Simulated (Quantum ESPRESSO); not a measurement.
**CdS (Hawleyite): what a setting does to the phonons**

Wanted: convergence of the phonon frequencies of CdS (Hawleyite).

Calculated with Quantum ESPRESSO 7.5; DFT LDA, scalar-relativistic, plane waves, GBRV ultrasoft pseudopotentials.

## (1) Set-up

It takes space group F-43m (No. 216, cubic). Conventional cell: a = 5.833 Å, b = 5.833 Å, c = 5.833 Å, α = 90.00°, β = 90.00°, γ = 90.00°. Cd has 4 S at 2.53 Å nearest. S has 4 Cd at 2.53 Å nearest. Farther neighbours and most contacts between anions are not listed.

## (2) A probe with smearing

Before anything dear is run, a loose run with smearing shows whether this is a metal and how far the cell is from rest.

The input, probe.in:

```
&control
   calculation = 'scf'
   prefix = 'x'
   outdir = './tmp'
   pseudo_dir = './pseudo'
   tprnfor = .true.
   tstress = .true.
   verbosity = 'high'
/
&system
   ibrav = 0
   nat = 2
   ntyp = 2
   ecutwfc = 40.0
   ecutrho = 240.0
   occupations = 'smearing'
   smearing = 'gaussian'
   degauss = 0.01
/
&electrons
   conv_thr = 1.0d-07
   mixing_beta = 0.7
   electron_maxstep = 100
/
ATOMIC_SPECIES
 Cd    112.4140  Cd.upf
 S      32.0600  S.upf
CELL_PARAMETERS angstrom
    -2.916500000    0.000000000    2.916500000
     0.000000000    2.916500000    2.916500000
    -2.916500000    2.916500000    0.000000000
ATOMIC_POSITIONS crystal
 Cd     0.000000000   0.000000000   0.000000000
 S      0.250000000   0.250000000   0.250000000
K_POINTS automatic
 6 6 6 0 0 0
```

The run is started by

```console
$ OMP_NUM_THREADS=1 mpirun -n 4 pw.x -nk 4 -in probe.in > probe.out
```

Log:

```text
[banners, grids, parts of the stress and lines that vanish by symmetry left out]
Program PWSCF v.7.5
     Message from routine setup:
     using ibrav=0 with symmetry is DISCOURAGED, use correct ibrav instead
[...]
kinetic-energy cutoff     =      40.0000  Ry
     charge density cutoff     =     240.0000  Ry
     scf convergence threshold =      1.0E-07
[...]
Exchange-correlation=  SLA  PZ   NOGX NOGC
                           (   1   1   0   0   0   0   0)
[...]
24 Sym. Ops. (no inversion) found
[...]
(     0          1          0      )
                  (     0          0          1      )
[...]
(  0.0000000  1.0000000  0.0000000 )
                  ( -0.0000000 -0.0000000  1.0000000 )
[...]
(     1          0         -1      )
                  (     0          0         -1      )
[...]
(  0.0000000  1.0000000  0.0000000 )
[...]
(    -1          0          1      )
                  (    -1          0          0      )
[...]
( -0.0000000 -0.0000000  1.0000000 )
                  (  0.0000000 -1.0000000 -0.0000000 )
[...]
number of k points=    16  Gaussian smearing, width (Ry)=  0.0100
[...]
End of self-consistent calculation
[...]
the Fermi energy is     5.7776 ev
!    total energy              =    -138.69665727 Ry
[...]
convergence has been achieved in   7 iterations
[...]
atom    1 type  1   force =    -0.00000000   -0.00000000    0.00000000
     atom    2 type  2   force =    -0.00000000    0.00000000   -0.00000000
[...]
Total force =     0.000000     Total SCF correction =     0.000000
[...]
total   stress  (Ry/bohr**3)                   (kbar)     P=      -23.72
[...]
XML data file, charge density, pseudopotentials, collected wavefunctions

   JOB DONE.
```

The job ended after 3.8 s (4 MPI ranks of Intel Xeon Platinum 8259CL at 2.50GHz (Skylake/Cascade Lake), shared host; 14 s of CPU time).

Read from the output:

```yaml
volume_per_atom: 24.81 Å³
pressure: -2.372 GPa
gap_on_the_k_mesh: 0.8287 eV
```

A gap of 0.83 eV opens on this mesh, so the crystal is taken as an insulator; the start stands at -2.4 GPa.

## (3) Relaxing the cell and atoms

The relaxation runs at a cutoff a fifth above that of the response, since stress converges more slowly with the basis than frequencies do. Forces and stress are brought to rest with tight thresholds.

The input, relax.in:

```
&control
   calculation = 'vc-relax'
   prefix = 'x'
   outdir = './tmp'
   pseudo_dir = './pseudo'
   tprnfor = .true.
   tstress = .true.
   forc_conv_thr = 2.0d-05
   etot_conv_thr = 1.0d-07
   nstep = 40
/
&system
   ibrav = 0
   nat = 2
   ntyp = 2
   ecutwfc = 48
   ecutrho = 288.0
   occupations = 'fixed'
   nbnd = 11
/
&electrons
   conv_thr = 1.0d-11
   mixing_beta = 0.7
   electron_maxstep = 100
/
&ions
/
&cell
   press_conv_thr = 0.2
/
ATOMIC_SPECIES
 Cd    112.4140  Cd.upf
 S      32.0600  S.upf
CELL_PARAMETERS angstrom
    -2.916500000    0.000000000    2.916500000
     0.000000000    2.916500000    2.916500000
    -2.916500000    2.916500000    0.000000000
ATOMIC_POSITIONS crystal
 Cd     0.000000000   0.000000000   0.000000000
 S      0.250000000   0.250000000   0.250000000
K_POINTS automatic
 8 8 8 0 0 0
```

The run is started by

```console
$ OMP_NUM_THREADS=1 mpirun -n 4 pw.x -nk 4 -in relax.in > relax.out
```

Log:

```text
[banners, grids, parts of the stress and lines that vanish by symmetry left out]
[banner, memory and clock lines left out]
Program PWSCF v.7.5

[...]
kinetic-energy cutoff     =      48.0000  Ry
     charge density cutoff     =     288.0000  Ry
     scf convergence threshold =      1.0E-11
[...]
energy convergence thresh.=      1.0E-07
     force convergence thresh. =      2.0E-05
     press convergence thresh. =      2.0E-01
     Exchange-correlation=  SLA  PZ   NOGX NOGC
                           (   1   1   0   0   0   0   0)
[...]
24 Sym. Ops. (no inversion) found
[...]
number of k points=    29
[...]
End of self-consistent calculation
[...]
highest occupied, lowest unoccupied level (ev):     5.3484    6.1792
!    total energy              =    -138.69735052 Ry
[...]
convergence has been achieved in  11 iterations
[...]
atom    1 type  1   force =     0.00000000   -0.00000000    0.00000000
     atom    2 type  2   force =    -0.00000000   -0.00000000   -0.00000000
     Total force =     0.000000     Total SCF correction =     0.000000
[...]
total   stress  (Ry/bohr**3)                   (kbar)     P=      -23.23
[...]
number of bfgs steps    =   0
[...]
CELL_PARAMETERS (angstrom)
[...]
ATOMIC_POSITIONS (crystal)
Cd              -0.0000000000        0.0000000000       -0.0000000000
S                0.2500000000        0.2500000000        0.2500000000
[...]
New effective cutoffs (rho, wfc):  289.51   48.37
[...]
End of self-consistent calculation
[...]
highest occupied, lowest unoccupied level (ev):     5.5034    6.3587
!    total energy              =    -138.69788513 Ry
[...]
convergence has been achieved in   7 iterations
[...]
atom    1 type  1   force =    -0.00000000   -0.00000000    0.00000000
     atom    2 type  2   force =     0.00000000    0.00000000   -0.00000000
     Total force =     0.000000     Total SCF correction =     0.000000
[...]
total   stress  (Ry/bohr**3)                   (kbar)     P=      -16.52
[...]
number of bfgs steps    =   1
[...]
CELL_PARAMETERS (angstrom)
[...]
ATOMIC_POSITIONS (crystal)
Cd               0.0000000000        0.0000000000       -0.0000000000
S                0.2500000000        0.2500000000        0.2500000000
[...]
New effective cutoffs (rho, wfc):  292.98   48.95
[...]
End of self-consistent calculation
[...]
highest occupied, lowest unoccupied level (ev):     5.7416    6.6332
!    total energy              =    -138.69832413 Ry
[...]
convergence has been achieved in  10 iterations
[...]
atom    1 type  1   force =     0.00000000    0.00000000    0.00000000
     atom    2 type  2   force =     0.00000000    0.00000000    0.00000000
     Total force =     0.000000     Total SCF correction =     0.000000
[...]
total   stress  (Ry/bohr**3)                   (kbar)     P=       -5.65
[...]
number of bfgs steps    =   2
[...]
CELL_PARAMETERS (angstrom)
[...]
ATOMIC_POSITIONS (crystal)
[...]
New effective cutoffs (rho, wfc):  294.78   49.25
[...]
End of self-consistent calculation
[...]
highest occupied, lowest unoccupied level (ev):     5.8659    6.7758
!    total energy              =    -138.69837874 Ry
[...]
convergence has been achieved in  10 iterations
[...]
atom    1 type  1   force =    -0.00000000   -0.00000000    0.00000000
     atom    2 type  2   force =     0.00000000    0.00000000   -0.00000000
     Total force =     0.000000     Total SCF correction =     0.000000
[...]
total   stress  (Ry/bohr**3)                   (kbar)     P=        0.29
[...]
number of bfgs steps    =   3
[...]
CELL_PARAMETERS (angstrom)
[...]
ATOMIC_POSITIONS (crystal)
[...]
New effective cutoffs (rho, wfc):  294.69   49.23
[...]
End of self-consistent calculation
[...]
highest occupied, lowest unoccupied level (ev):     5.8599    6.7689
!    total energy              =    -138.69837888 Ry
[...]
convergence has been achieved in   6 iterations
[...]
atom    1 type  1   force =     0.00000000    0.00000000    0.00000000
     atom    2 type  2   force =     0.00000000    0.00000000   -0.00000000
     Total force =     0.000000     Total SCF correction =     0.000000
[...]
total   stress  (Ry/bohr**3)                   (kbar)     P=       -0.01
[...]
number of bfgs steps    =   4
[...]
small trust_radius: resetting bfgs history
[...]
CELL_PARAMETERS (angstrom)
[...]
ATOMIC_POSITIONS (crystal)
[...]
New effective cutoffs (rho, wfc):  294.70   49.23
[...]
End of self-consistent calculation
[...]
highest occupied, lowest unoccupied level (ev):     5.8599    6.7690
!    total energy              =    -138.69837888 Ry
[...]
convergence has been achieved in   2 iterations
[...]
atom    1 type  1   force =    -0.00000000    0.00000000   -0.00000000
     atom    2 type  2   force =     0.00000000    0.00000000    0.00000000
     Total force =     0.000000     Total SCF correction =     0.000000
[...]
total   stress  (Ry/bohr**3)                   (kbar)     P=       -0.00
[...]
bfgs converged in   6 scf cycles and   5 bfgs steps
[...]
End of BFGS Geometry Optimization
     Final enthalpy           =    -138.6983788794 Ry
     File ./tmp/x.bfgs deleted, as requested
[...]
CELL_PARAMETERS (angstrom)
[...]
ATOMIC_POSITIONS (crystal)
Cd               0.0000000000        0.0000000000       -0.0000000000
S                0.2500000000        0.2500000000        0.2500000000
[...]
Final scf calculation at the relaxed structure.
[...]
kinetic-energy cutoff     =      48.0000  Ry
     charge density cutoff     =     288.0000  Ry
     scf convergence threshold =      1.0E-13
[...]
press convergence thresh. =      2.0E-01
     Exchange-correlation=  SLA  PZ   NOGX NOGC
                           (   1   1   0   0   0   0   0)
[...]
24 Sym. Ops. (no inversion) found
[...]
number of k points=    29
[...]
c_bands:  1 eigenvalues not converged
     c_bands:  1 eigenvalues not converged
     c_bands:  1 eigenvalues not converged
[...]
c_bands:  3 eigenvalues not converged
[...]
End of self-consistent calculation
[...]
highest occupied, lowest unoccupied level (ev):     5.8600    6.7689
!    total energy              =    -138.69815092 Ry
[...]
convergence has been achieved in  15 iterations
[...]
atom    1 type  1   force =     0.00000000    0.00000000    0.00000000
     atom    2 type  2   force =     0.00000000    0.00000000    0.00000000
     Total force =     0.000000     Total SCF correction =     0.000000
[...]
total   stress  (Ry/bohr**3)                   (kbar)     P=        1.16
[...]
XML data file, charge density, pseudopotentials, collected wavefunctions
```

It took 36 s on 4 MPI ranks.

Relaxation path:

```csv
step,energy less that of the first step (eV),largest force (eV/Å),pressure (GPa),volume (Å³)
1,0.0000,0.0000,-2.32,49.62
2,-0.0073,0.0000,-1.65,49.03
3,-0.0132,0.0000,-0.57,48.16
4,-0.0140,0.0000,0.03,47.72
5,-0.0140,0.0000,0.00,47.74
6,-0.0140,0.0000,0.00,47.74
7,-0.0109,0.0000,0.12,47.74
```

```csv
"conventional cell, symmetrised",before,after,change
a (Å),5.833,5.759,-1.3 %
b (Å),5.833,5.759,-1.3 %
c (Å),5.833,5.759,-1.3 %
volume (Å³/atom),24.81,23.87,-3.8 %
```

The relaxed structure:

```
CELL_PARAMETERS angstrom
-2.87932 0.00000 2.87932
0.00000 2.87932 2.87932
-2.87932 2.87932 0.00000
ATOMIC_POSITIONS crystal
Cd 0.00000 0.00000 0.00000
S 0.25000 0.25000 0.25000
```

The last row of the table of steps is pw.x's closing run on a basis chosen anew for the final cell, so its energy can jump.

Read from the output:

| Quantity | Value |
| --- | --- |
| volume per atom | 23.87 Å³ |
| pressure | 0.1160 GPa |
| gap on the k-mesh | 0.9089 eV |

The volume changes by -3.8 % from the cell with which this run began.

## (4) Relaxation

A variable-cell run keeps the plane waves of its start, so its end shows a stress on a fresh basis; a second run from that cell removes it.

relax.in, as its differences from that of step 3:

```diff
@@ -34,5 +34,5 @@
 CELL_PARAMETERS angstrom
-    -2.916500000    0.000000000    2.916500000
-     0.000000000    2.916500000    2.916500000
-    -2.916500000    2.916500000    0.000000000
+    -2.879324884    0.000000000    2.879324884
+     0.000000000    2.879324884    2.879324884
+    -2.879324884    2.879324884    0.000000000
 ATOMIC_POSITIONS crystal
```

Log:

```text
[banners, grids, parts of the stress and lines that vanish by symmetry left out]
[banner, memory and clock lines left out]
Program PWSCF v.7.5

[...]
kinetic-energy cutoff     =      48.0000  Ry
     charge density cutoff     =     288.0000  Ry
     scf convergence threshold =      1.0E-11
[...]
energy convergence thresh.=      1.0E-07
     force convergence thresh. =      2.0E-05
     press convergence thresh. =      2.0E-01
     Exchange-correlation=  SLA  PZ   NOGX NOGC
                           (   1   1   0   0   0   0   0)
[...]
24 Sym. Ops. (no inversion) found
[...]
number of k points=    29
[...]
c_bands:  1 eigenvalues not converged
[...]
End of self-consistent calculation
[...]
highest occupied, lowest unoccupied level (ev):     5.8600    6.7689
!    total energy              =    -138.69815092 Ry
[...]
press convergence thresh. =      2.0E-01
     Exchange-correlation=  SLA  PZ   NOGX NOGC
                           (   1   1   0   0   0   0   0)
[...]
24 Sym. Ops. (no inversion) found
[...]
number of k points=    29
[...]
c_bands:  1 eigenvalues not converged
     c_bands:  1 eigenvalues not converged
[...]
c_bands:  2 eigenvalues not converged
[...]
End of self-consistent calculation
[...]
highest occupied, lowest unoccupied level (ev):     5.8363    6.7419
!    total energy              =    -138.69816048 Ry
[...]
convergence has been achieved in  16 iterations
[...]
atom    1 type  1   force =     0.00000000    0.00000000    0.00000000
     atom    2 type  2   force =     0.00000000   -0.00000000    0.00000000
     Total force =     0.000000     Total SCF correction =     0.000000
[...]
total   stress  (Ry/bohr**3)                   (kbar)     P=       -0.03
[...]
XML data file, charge density, pseudopotentials, collected wavefunctions
```

Wall time 29 s (4 MPI ranks).

Little changed from the start: no atom moved by 0.005 Å and no cell edge by 0.1 %.

Numbers from this step:

| Quantity | Value |
| --- | --- |
| volume per atom | 23.91 Å³ |
| pressure | -0.003000 GPa |
| gap on the k-mesh | 0.9056 eV |

## (5) Self-consistent run for the response

The response is built on this ground state, so it is converged far tighter than an energy would need. With a gap, occupations are fixed, which also allows the response to an electric field.

The input, scf.in:

```
&control
   calculation = 'scf'
   prefix = 'x'
   outdir = './tmp'
   pseudo_dir = './pseudo'
   tprnfor = .true.
   tstress = .true.
/
&system
   ibrav = 0
   nat = 2
   ntyp = 2
   ecutwfc = 40.0
   ecutrho = 240.0
   occupations = 'fixed'
   nbnd = 11
/
&electrons
   conv_thr = 1.0d-12
   mixing_beta = 0.7
   electron_maxstep = 100
/
ATOMIC_SPECIES
 Cd    112.4140  Cd.upf
 S      32.0600  S.upf
CELL_PARAMETERS angstrom
    -2.880990088    0.000000000    2.880990088
     0.000000000    2.880990088    2.880990088
    -2.880990088    2.880990088    0.000000000
ATOMIC_POSITIONS crystal
 Cd     0.000000000   0.000000000   0.000000000
 S      0.250000000   0.250000000   0.250000000
K_POINTS automatic
 8 8 8 0 0 0
```

The run is started by

```console
$ OMP_NUM_THREADS=1 mpirun -n 4 pw.x -nk 4 -in scf.in > scf.out
```

Log:

```text
[banners, grids, parts of the stress and lines that vanish by symmetry left out]
[banner, memory and clock lines left out]
Program PWSCF v.7.5

[...]
kinetic-energy cutoff     =      40.0000  Ry
     charge density cutoff     =     240.0000  Ry
     scf convergence threshold =      1.0E-12
[...]
Exchange-correlation=  SLA  PZ   NOGX NOGC
                           (   1   1   0   0   0   0   0)
[...]
24 Sym. Ops. (no inversion) found
[...]
number of k points=    29
[...]
c_bands:  1 eigenvalues not converged
[...]
End of self-consistent calculation
[...]
highest occupied, lowest unoccupied level (ev):     5.8365    6.7419
!    total energy              =    -138.69767418 Ry
[...]
convergence has been achieved in  13 iterations
[...]
atom    1 type  1   force =     0.00000000   -0.00000000    0.00000000
     atom    2 type  2   force =     0.00000000   -0.00000000    0.00000000
     Total force =     0.000000     Total SCF correction =     0.000000
[...]
total   stress  (Ry/bohr**3)                   (kbar)     P=       -0.21
[...]
XML data file, charge density, pseudopotentials, collected wavefunctions
```

It took 6.1 s on 4 MPI ranks.

Read from the output:

- pressure: -0.021 GPa
- gap on the k-mesh: 0.9054 eV

The cell stands at -0.021 GPa, close enough for phonons.

(Continued in part 2 of 3.)

[Host names and launcher messages were left out of these logs when they were recorded.]

[Logs are printed without paths, hosts, clocks, repeated set-up lines and the standing remarks that a program may print on its own settings, such as how far it seeks lower states.]

[Hosts, paths, dates, database ids (printed as entryN), source tags and the programs' standing remarks are cut or masked in the printed files.]
